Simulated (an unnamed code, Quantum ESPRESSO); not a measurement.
# Bands by layer and vacuum level of monolayer H-MoSe2, part 5 of 6

Aim: the bands that angle-resolved photoemission would see on monolayer H-MoSe2, and the vacuum level.

From the literature, measured:
- Band energy, valence band maximum at K above valence band at Gamma: 0.4 eV (constant-current scanning tunnelling spectroscopy; MBE-grown monolayer on graphite; 77 K; K-point edge taken as mid-point of the transition from TMD to graphite states; MoSe2 spectrum not shown in the passage). “Visualizing band offsets and edge states in bilayer–monolayer transition metal dichalcogenides lateral heterojunction”, 2016, pmc:4735610.
- Band energy, valence band maximum at K relative to Fermi level: -1.53 eV (ARPES, 70 eV photons; MBE-grown monolayer, no potassium doping; 40 K; Relative to Fermi level, which depends on doping and substrate; only differences between band energies compare with an ideal-crystal calculation). “Direct observation of the transition from indirect to direct bandgap in atomically thin epitaxial MoSe2”, 2014, arxiv:1401.3386.
- Work function, local work function difference between wire and hole regions (not absolute): 0.16 eV (field emission resonance spectroscopy with STM; MBE-grown islands on hBN nanomesh on Ru(0001); 77 K; Work function difference approximated from first field emission resonance peak; modulation imposed by underlying hBN/Ru moiré, not an absolute work function). “Band gap renormalization and work function tuning in MoSe2/hBN/Ru(0001) heterostructures”, 2016, arxiv:1609.01777.

The unnamed code and Quantum ESPRESSO 7.5; DFT, LDA, plane-wave PAW, default files, scalar-relativistic (the session's first sound run).

So far. Step 4 (Bands by layer): The largest force component on a free atom is 0.129 eV/Å. The relaxation held a dispersion term that this run leaves out, so the two needn't agree; the term doesn't enter the levels.

### Step 7. Projected DOS and spectra

Level of this step: DFT, LDA, plane waves, ultrasoft GBRV pseudopotentials, scalar-relativistic (Quantum ESPRESSO).

projwfc.x splits the states by atom and shell, which the spectra need, since each shell has its own cross section.

projwfc.in

```
&projwfc
  prefix = 'pes'
  outdir = './tmp'
  filpdos = 'pes'
  ngauss = 0
  degauss = 0.00882
  DeltaE = 0.05
  Emin = -28.92
  Emax = 13.08
/
```

Launch:

```sh
$ OMP_NUM_THREADS=1 mpirun -n 4 projwfc.x -in projwfc.in > projwfc.out
```

Output:

```text
[banner, memory and clock lines left out]
Program PROJWFC v.7.5 starts

          URL

     ./tmp/pes.save/

     IMPORTANT: XC functional enforced from input :
     Exchange-correlation= PZ
                           (   1   1   0   0   0   0   0)
     Any further DFT definition will be discarded
     Please, verify this is what you really want

     negative rho (up, down):  2.531E-03 0.000E+00

     Gaussian broadening (read from input): ngauss,degauss=   0    0.008820

     Calling projwave ....
     one sub-group per band group will be used

     linear algebra parallelized on   4 procs

  Problem Sizes
  natomwfc =           21
  nx       =           11
  nbnd     =           21
  nkstot   =           19
  npwx     =         1188
  nkb      =           54

     Atomic states used for projection
     (read from pseudopotential files):

     state #   1: atom   1 (Se ), wfc  1 (l=0 m= 1)
     state #   2: atom   1 (Se ), wfc  2 (l=1 m= 1)
     state #   3: atom   1 (Se ), wfc  2 (l=1 m= 2)
     state #   4: atom   1 (Se ), wfc  2 (l=1 m= 3)
     state #   5: atom   2 (Mo ), wfc  1 (l=0 m= 1)
     state #   6: atom   2 (Mo ), wfc  2 (l=1 m= 1)
     state #   7: atom   2 (Mo ), wfc  2 (l=1 m= 2)
     state #   8: atom   2 (Mo ), wfc  2 (l=1 m= 3)
     state #   9: atom   2 (Mo ), wfc  3 (l=2 m= 1)
     state #  10: atom   2 (Mo ), wfc  3 (l=2 m= 2)
     state #  11: atom   2 (Mo ), wfc  3 (l=2 m= 3)
     state #  12: atom   2 (Mo ), wfc  3 (l=2 m= 4)
     state #  13: atom   2 (Mo ), wfc  3 (l=2 m= 5)
     state #  14: atom   2 (Mo ), wfc  4 (l=0 m= 1)
     state #  15: atom   2 (Mo ), wfc  5 (l=1 m= 1)
     state #  16: atom   2 (Mo ), wfc  5 (l=1 m= 2)
     state #  17: atom   2 (Mo ), wfc  5 (l=1 m= 3)
     state #  18: atom   3 (Se ), wfc  1 (l=0 m= 1)
     state #  19: atom   3 (Se ), wfc  2 (l=1 m= 1)
     state #  20: atom   3 (Se ), wfc  2 (l=1 m= 2)
     state #  21: atom   3 (Se ), wfc  2 (l=1 m= 3)

 k =   0.0000000000  0.0000000000  0.0000000000
==== e(   1) =   -60.35072 eV ====
     psi = 0.962*[#   5]+0.012*[#  14]+0.011*[#   2]+0.011*[#  19]+0.001*[#   1]
          +0.001*[#  18]+0.001*[#   9]
    |psi|^2 = 1.000
==== e(   2) =   -34.63485 eV ====
     psi = 0.974*[#   6]+0.009*[#  15]+0.005*[#   2]+0.005*[#  19]+0.004*[#   1]
          +0.004*[#  18]
    |psi|^2 = 1.000
==== e(   3) =   -34.34733 eV ====
     psi = 0.488*[#   7]+0.488*[#   8]+0.011*[#  16]+0.011*[#  17]
    |psi|^2 = 1.000
==== e(   4) =   -34.34733 eV ====
     psi = 0.488*[#   7]+0.488*[#   8]+0.011*[#  16]+0.011*[#  17]
    |psi|^2 = 1.000
==== e(   5) =   -14.39339 eV ====
     psi = 0.379*[#  14]+0.298*[#   1]+0.298*[#  18]+0.014*[#   5]+0.005*[#   9]
          +0.003*[#   2]+0.003*[#  19]
    |psi|^2 = 1.000
==== e(   6) =   -13.31432 eV ====
     psi = 0.432*[#  15]+0.275*[#   1]+0.275*[#  18]+0.017*[#   6]
    |psi|^2 = 0.999
==== e(   7) =    -5.51136 eV ====
     psi = 0.285*[#   2]+0.285*[#  19]+0.260*[#   9]+0.066*[#  14]+0.035*[#   1]
          +0.035*[#  18]+0.022*[#   5]
    |psi|^2 = 0.987
==== e(   8) =    -1.90299 eV ====
     psi = 0.366*[#  12]+0.366*[#  13]+0.064*[#   3]+0.064*[#   4]+0.064*[#  20]
          +0.064*[#  21]
    |psi|^2 = 0.992
==== e(   9) =    -1.90299 eV ====
     psi = 0.366*[#  12]+0.366*[#  13]+0.064*[#   3]+0.064*[#   4]+0.064*[#  20]
          +0.064*[#  21]
    |psi|^2 = 0.992
==== e(  10) =    -1.87558 eV ====
     psi = 0.490*[#   2]+0.490*[#  19]+0.009*[#   6]+0.006*[#  15]
    |psi|^2 = 0.995
==== e(  11) =    -0.81972 eV ====
     psi = 0.334*[#  10]+0.334*[#  11]+0.081*[#   3]+0.081*[#   4]+0.081*[#  20]
          +0.081*[#  21]
    |psi|^2 = 0.990
==== e(  12) =    -0.81972 eV ====
     psi = 0.334*[#  10]+0.334*[#  11]+0.081*[#   3]+0.081*[#   4]+0.081*[#  20]
          +0.081*[#  21]
    |psi|^2 = 0.990
==== e(  13) =    -0.27115 eV ====
     psi = 0.670*[#   9]+0.148*[#   2]+0.148*[#  19]+0.005*[#   1]+0.005*[#  18]
          +0.002*[#  14]+0.002*[#   5]
    |psi|^2 = 0.978
==== e(  14) =     3.41007 eV ====
     psi = 0.165*[#   3]+0.165*[#   4]+0.165*[#  20]+0.165*[#  21]+0.156*[#  10]
          +0.156*[#  11]
    |psi|^2 = 0.974
==== e(  15) =     3.41007 eV ====
     psi = 0.165*[#   3]+0.165*[#   4]+0.165*[#  20]+0.165*[#  21]+0.156*[#  10]
          +0.156*[#  11]
    |psi|^2 = 0.974
==== e(  16) =     3.67576 eV ====
     psi = 0.180*[#   3]+0.180*[#   4]+0.180*[#  20]+0.180*[#  21]+0.127*[#  12]
          +0.127*[#  13]+0.009*[#  16]+0.009*[#  17]
    |psi|^2 = 0.993
[...]
psi = 0.180*[#   3]+0.180*[#   4]+0.180*[#  20]+0.180*[#  21]+0.127*[#  12]
          +0.127*[#  13]+0.009*[#  16]+0.009*[#  17]
[...]
psi = 0.075*[#  14]+0.025*[#   1]+0.025*[#  18]+0.019*[#   9]+0.008*[#   2]
          +0.008*[#  19]
[...]
psi = 0.068*[#  15]+0.025*[#   1]+0.025*[#  18]
[...]
psi = 0.166*[#  14]+0.051*[#   1]+0.051*[#  18]+0.020*[#   9]+0.016*[#   2]
          +0.016*[#  19]
[...]
psi = 0.233*[#  14]+0.063*[#   1]+0.063*[#  18]+0.018*[#   2]+0.018*[#  19]

[...]
k =   0.0000000000  0.0962250449  0.0000000000
[...]
+0.005*[#  14]
[...]
+0.004*[#  18]
[...]
psi = 0.488*[#   7]+0.488*[#   8]+0.011*[#  16]+0.011*[#  17]
[...]
+0.016*[#   5]+0.005*[#   9]+0.003*[#   2]+0.003*[#  19]+0.002*[#   3]
          +0.002*[#   4]+0.002*[#  20]+0.002*[#  21]
[...]
+0.003*[#  11]
[...]
+0.033*[#  18]+0.020*[#   5]+0.002*[#  12]+0.002*[#  13]+0.002*[#  16]
          +0.002*[#  17]+0.001*[#   3]+0.001*[#   4]+0.001*[#  20]+0.001*[#  21]

[...]
+0.070*[#  21]+0.016*[#  14]+0.007*[#   1]+0.007*[#  18]+0.002*[#  16]
          +0.002*[#  17]
[...]
+0.016*[#   4]+0.016*[#  20]+0.016*[#  21]+0.011*[#  15]+0.005*[#   6]

[...]
+0.068*[#  21]+0.004*[#  16]+0.004*[#  17]
[...]
+0.086*[#  21]
[...]
+0.083*[#   4]+0.083*[#  20]+0.083*[#  21]+0.004*[#   6]+0.002*[#  15]

[...]
+0.005*[#  12]+0.005*[#  13]+0.005*[#  16]+0.005*[#  17]+0.002*[#   3]
          +0.002*[#   4]+0.002*[#  20]+0.002*[#  21]+0.001*[#   5]
[...]
+0.132*[#  21]+0.024*[#   1]+0.024*[#  18]+0.016*[#  15]+0.003*[#   2]
          +0.003*[#  19]
[...]
+0.143*[#  13]+0.024*[#  14]+0.017*[#   1]+0.017*[#  18]+0.010*[#   2]
[...]
+0.002*[#   3]+0.002*[#   4]+0.002*[#  20]+0.002*[#  21]
[...]
+0.001*[#   1]+0.001*[#  18]
[...]
+0.001*[#   4]+0.001*[#  20]+0.001*[#  21]
[...]
+0.002*[#   2]+0.002*[#  19]
[...]
+0.003*[#   7]+0.003*[#   8]
[...]
+0.002*[#   7]+0.002*[#   8]
[...]
+0.005*[#  10]+0.005*[#  11]
[...]
+0.107*[#  21]+0.022*[#  16]+0.022*[#  17]
[...]
+0.012*[#  17]+0.010*[#   1]+0.010*[#  18]+0.007*[#  14]
[...]
+0.011*[#  18]+0.004*[#  14]+0.004*[#  16]+0.004*[#  17]
[...]
+0.128*[#  21]+0.007*[#  16]+0.007*[#  17]
[...]
+0.004*[#  20]+0.004*[#  21]+0.002*[#   5]
[...]
psi = 0.044*[#  15]+0.006*[#   1]+0.006*[#  18]
[...]
k =   0.0000000000  0.3849001795  0.0000000000
[...]
+0.003*[#  16]+0.003*[#  17]+0.002*[#   1]+0.002*[#  18]
[...]
+0.002*[#   1]+0.002*[#  18]+0.001*[#   2]+0.001*[#  19]
[...]
+0.001*[#   4]+0.001*[#  20]+0.001*[#  21]
[...]
+0.002*[#   2]+0.002*[#  19]
[...]
+0.149*[#  21]+0.031*[#  16]+0.031*[#  17]
[...]
+0.005*[#   1]+0.005*[#  16]+0.005*[#  17]+0.005*[#  18]
[...]
+0.084*[#  21]+0.004*[#  16]+0.004*[#  17]
[...]
+0.005*[#  20]+0.005*[#  21]+0.003*[#  12]+0.003*[#  13]
[...]
k =   0.0000000000  0.4811252243  0.0000000000
[...]
+0.006*[#  17]+0.002*[#   1]+0.002*[#  18]+0.001*[#  14]
[...]
+0.002*[#  15]+0.001*[#   1]+0.001*[#  18]
[...]
+0.002*[#   4]+0.002*[#  20]+0.002*[#  21]
[...]
k =   0.0000000000 -0.5773502692  0.0000000000
[...]
k =   0.0833333333  0.1443375673  0.0000000000
[...]
psi = 0.488*[#   7]+0.488*[#   8]+0.010*[#  16]+0.010*[#  17]
[...]
k =   0.0833333333  0.2405626122  0.0000000000
[...]
k =   0.0833333333  0.3367876570  0.0000000000
[...]
k =   0.0833333333  0.4330127019  0.0000000000
[...]
k =   0.0833333333  0.5292377468  0.0000000000
[...]
k =   0.1666666667  0.2886751346  0.0000000000
[...]
k =   0.1666666667  0.3849001795  0.0000000000
[...]
k =   0.1666666667  0.4811252243  0.0000000000
[...]
k =   0.1666666667  0.5773502692  0.0000000000
[...]
+0.004*[#  21]+0.002*[#  16]+0.002*[#  17]
[...]
+0.004*[#  17]+0.002*[#   1]+0.002*[#  18]
[...]
+0.009*[#   2]+0.009*[#  19]+0.003*[#   1]+0.003*[#  18]
[...]
+0.013*[#  21]+0.011*[#  12]+0.011*[#  13]+0.004*[#   5]
[...]
k =   0.2500000000  0.4330127019  0.0000000000
[...]
+0.003*[#  17]+0.002*[#   1]+0.002*[#  18]+0.002*[#  14]
[...]
+0.004*[#  17]+0.002*[#  14]+0.002*[#   1]+0.002*[#  18]
[...]
+0.005*[#  16]+0.005*[#  17]+0.002*[#   1]+0.002*[#  18]
[...]
+0.011*[#  12]+0.011*[#  13]+0.009*[#   9]+0.004*[#   5]
[...]
k =   0.2500000000  0.5292377468  0.0000000000
[...]
+0.004*[#  21]+0.002*[#  16]+0.002*[#  17]
[...]
+0.001*[#   2]+0.001*[#  19]
[...]
+0.001*[#   1]+0.001*[#  18]
[...]
+0.003*[#   1]+0.003*[#  18]
[...]
+0.016*[#  15]+0.002*[#   6]
[...]
+0.006*[#   2]+0.006*[#  19]
[...]
+0.002*[#  16]+0.002*[#  17]
[...]
+0.003*[#   3]+0.003*[#   4]+0.003*[#  20]+0.003*[#  21]
[...]
+0.007*[#   2]+0.007*[#  19]+0.002*[#   9]+0.001*[#   1]+0.001*[#  18]

[...]
+0.016*[#  20]+0.016*[#  21]+0.016*[#  12]+0.016*[#  13]+0.009*[#   5]
          +0.006*[#   2]+0.006*[#  19]+0.003*[#   1]+0.003*[#  18]+0.001*[#   9]

[...]
psi = 0.008*[#  10]+0.008*[#  11]+0.003*[#   2]+0.003*[#  19]
[...]
+0.013*[#   2]+0.013*[#  19]+0.007*[#  12]+0.007*[#  13]+0.004*[#   3]
          +0.004*[#   4]+0.004*[#  20]+0.004*[#  21]+0.002*[#   9]
[...]
k =   0.3333333333  0.5773502692  0.0000000000
[...]
+0.004*[#  18]+0.002*[#  12]+0.002*[#  13]
[...]
+0.003*[#  21]+0.002*[#  12]+0.002*[#  13]
[...]
+0.004*[#  21]
[...]
+0.001*[#  19]
[...]
+0.030*[#  13]+0.005*[#   7]+0.005*[#   8]+0.004*[#   2]+0.004*[#  19]

[...]
+0.144*[#  21]
[...]
+0.123*[#  14]+0.005*[#   5]
[...]
+0.093*[#  17]+0.055*[#  12]+0.055*[#  13]+0.006*[#   7]+0.006*[#   8]

[...]
+0.050*[#  18]+0.018*[#  16]+0.018*[#  17]+0.005*[#   7]+0.005*[#   8]

[...]
+0.009*[#   6]
[...]
+0.040*[#  18]
[...]
+0.049*[#  21]+0.015*[#  16]+0.015*[#  17]
[...]
==== e(  14) =     1.98371 eV ====
     psi = 0.800*[#   9]+0.057*[#  14]+0.032*[#   3]+0.032*[#   4]+0.032*[#  20]
          +0.032*[#  21]
    |psi|^2 = 0.986
==== e(  15) =     2.76746 eV ====
     psi = 0.261*[#  10]+0.261*[#  11]+0.100*[#   3]+0.100*[#   4]+0.100*[#  20]
          +0.100*[#  21]
    |psi|^2 = 0.923
==== e(  16) =     3.61882 eV ====
     psi = 0.318*[#  12]+0.318*[#  13]+0.161*[#   2]+0.161*[#  19]+0.007*[#   1]
          +0.007*[#  18]+0.006*[#  16]+0.006*[#  17]
    |psi|^2 = 0.983
==== e(  17) =     5.09043 eV ====
     psi = 0.264*[#  10]+0.264*[#  11]+0.192*[#   2]+0.192*[#  19]+0.039*[#   1]
          +0.039*[#  18]
    |psi|^2 = 0.991
==== e(  18) =     7.06399 eV ====
     psi = 0.194*[#  16]+0.194*[#  17]+0.042*[#  12]+0.042*[#  13]+0.015*[#   3]
          +0.015*[#   4]+0.015*[#  20]+0.015*[#  21]
    |psi|^2 = 0.531
==== e(  19) =     7.08041 eV ====
     psi = 0.416*[#  14]+0.027*[#   3]+0.027*[#   4]+0.027*[#  20]+0.027*[#  21]
          +0.017*[#   5]+0.006*[#   9]
    |psi|^2 = 0.546
==== e(  20) =     9.20064 eV ====
     psi = 0.018*[#  15]+0.001*[#   3]+0.001*[#   4]+0.001*[#  20]+0.001*[#  21]

    |psi|^2 = 0.023
==== e(  21) =    10.31701 eV ====
     psi = 0.228*[#  16]+0.228*[#  17]+0.027*[#   1]+0.027*[#  18]+0.016*[#   2]
          +0.016*[#  19]+0.013*[#  12]+0.013*[#  13]+0.001*[#   7]+0.001*[#   8]

    |psi|^2 = 0.568

Lowdin Charges:

     Atom #   1: total charge =   5.5779, s =  1.5815,
     Atom #   1: total charge =   5.5779, p =  3.9964, pz=  1.4677, px=  1.2644, py=  1.2644,
     Atom #   1: total charge =   5.5779, d =  0.0000, dz2=  0.0000, dxz=  0.0000, dyz=  0.0000, dx2-y2=  0.0000, dxy=  0.0000,
     Atom #   2: total charge =  14.7310, s =  2.3565,
     Atom #   2: total charge =  14.7310, p =  7.2394, pz=  2.4332, px=  2.4031, py=  2.4031,
     Atom #   2: total charge =  14.7310, d =  5.1351, dz2=  1.0958, dxz=  0.9795, dyz=  0.9795, dx2-y2=  1.0401, dxy=  1.0401,
     Atom #   3: total charge =   5.5779, s =  1.5815,
     Atom #   3: total charge =   5.5779, p =  3.9964, pz=  1.4677, px=  1.2644, py=  1.2644,
     Atom #   3: total charge =   5.5779, d =  0.0000, dz2=  0.0000, dxz=  0.0000, dyz=  0.0000, dx2-y2=  0.0000, dxy=  0.0000,
     Spilling Parameter:   0.0044
```

This step gave:

- gap from the DOS mesh: 1.598 eV
- share of occupied states in no projected shell: 0.006 of the occupied states in the window

Maxima picked by a test of local sharpness, so broad peaks and shoulders can be missing; peaks within 0.45 eV of a curve's cut are left out. Valence peaks, by row, the first 40 of 46 rows:

```tsv
photon energy (eV)	binding energy (eV)	height (% of the maximum within 13 eV)	main shell	its share (%)
21.2	5.047	87.58	Mo 4d	51.97
21.2	4.347	24.57	Mo 4d	50.97
21.2	3.897	96.04	Mo 4d	53.8
21.2	3.197	85.54	Mo 4d	52.92
21.2	2.897	78.34	Mo 4d	67.06
21.2	2.047	77.39	Mo 4d	56.3
21.2	1.647	86.43	Mo 4d	62.95
21.2	0.7467	98.64	Mo 4d	75.57
21.2	0.5967	100	Mo 4d	76.85
60	14.25	7.933	Se 4s	84.42
60	13.9	10.08	Se 4s	84.12
60	12.5	89.14	Se 4s	74.51
60	4.997	76.86	Mo 4d	67.47
60	4.347	21.46	Mo 4d	65.49
60	3.897	90.65	Mo 4d	63.96
60	3.197	75.36	Mo 4d	67.4
60	2.897	74.35	Mo 4d	79.29
60	2.047	70.31	Mo 4d	69.53
60	1.597	81.11	Mo 4d	77.05
60	0.5967	100	Mo 4d	86.23
1487	14.25	10.24	Se 4s	87.3
1487	13.9	12.9	Se 4s	87.75
1487	13.35	31.06	Se 4s	90.4
1487	12.5	100	Se 4s	88.62
1487	5.047	66.18	Se 4p	62.01
1487	4.347	18.78	Se 4p	62.58
1487	3.847	79.58	Se 4p	55.18
1487	3.197	64.18	Se 4p	61.17
1487	2.947	52.6	Se 4p	49.48
1487	2.047	57.66	Se 4p	57.31
1487	1.697	61.21	Se 4p	54.5
1487	1.447	60.4	Se 4p	57.75
1487	0.7967	62.46	Mo 4d	55.76
1487	0.5967	61.29	Mo 4d	61.39
9252	14.25	11.05	Se 4s	89.45
9252	13.9	13.68	Se 4s	91.53
9252	13.35	32.47	Se 4s	95.69
9252	12.5	100	Se 4s	98.05
9252	5.047	19.38	Se 4p	74.07
9252	4.347	5.576	Se 4p	73.72
```

Spectra as before, but with a recipe of its own (widths, and in some runs the light), which changes peak heights and what is resolved: Gaussian 0.15 eV, Lorentzian 0.05 eV plus 0 times the binding energy, unpolarised light, analyser at 54.7°, emission 30° from the normal, Fermi edge at 77 K; some photon energies differ too.

(Continued in part 6 of 6.)

[Logs are printed without paths, hosts, clocks, repeated set-up lines and the standing remarks that a program may print on its own settings, such as how far it seeks lower states.]

[Hosts, paths, dates, database ids (printed as entryN), source tags and the programs' standing remarks are cut or masked in the printed files.]

[Maps of the electrostatic potential energy from the unnamed code leave out the sawtooth potential of an applied field or a dipole correction, so their vacuum need not be flat; work functions include it.]
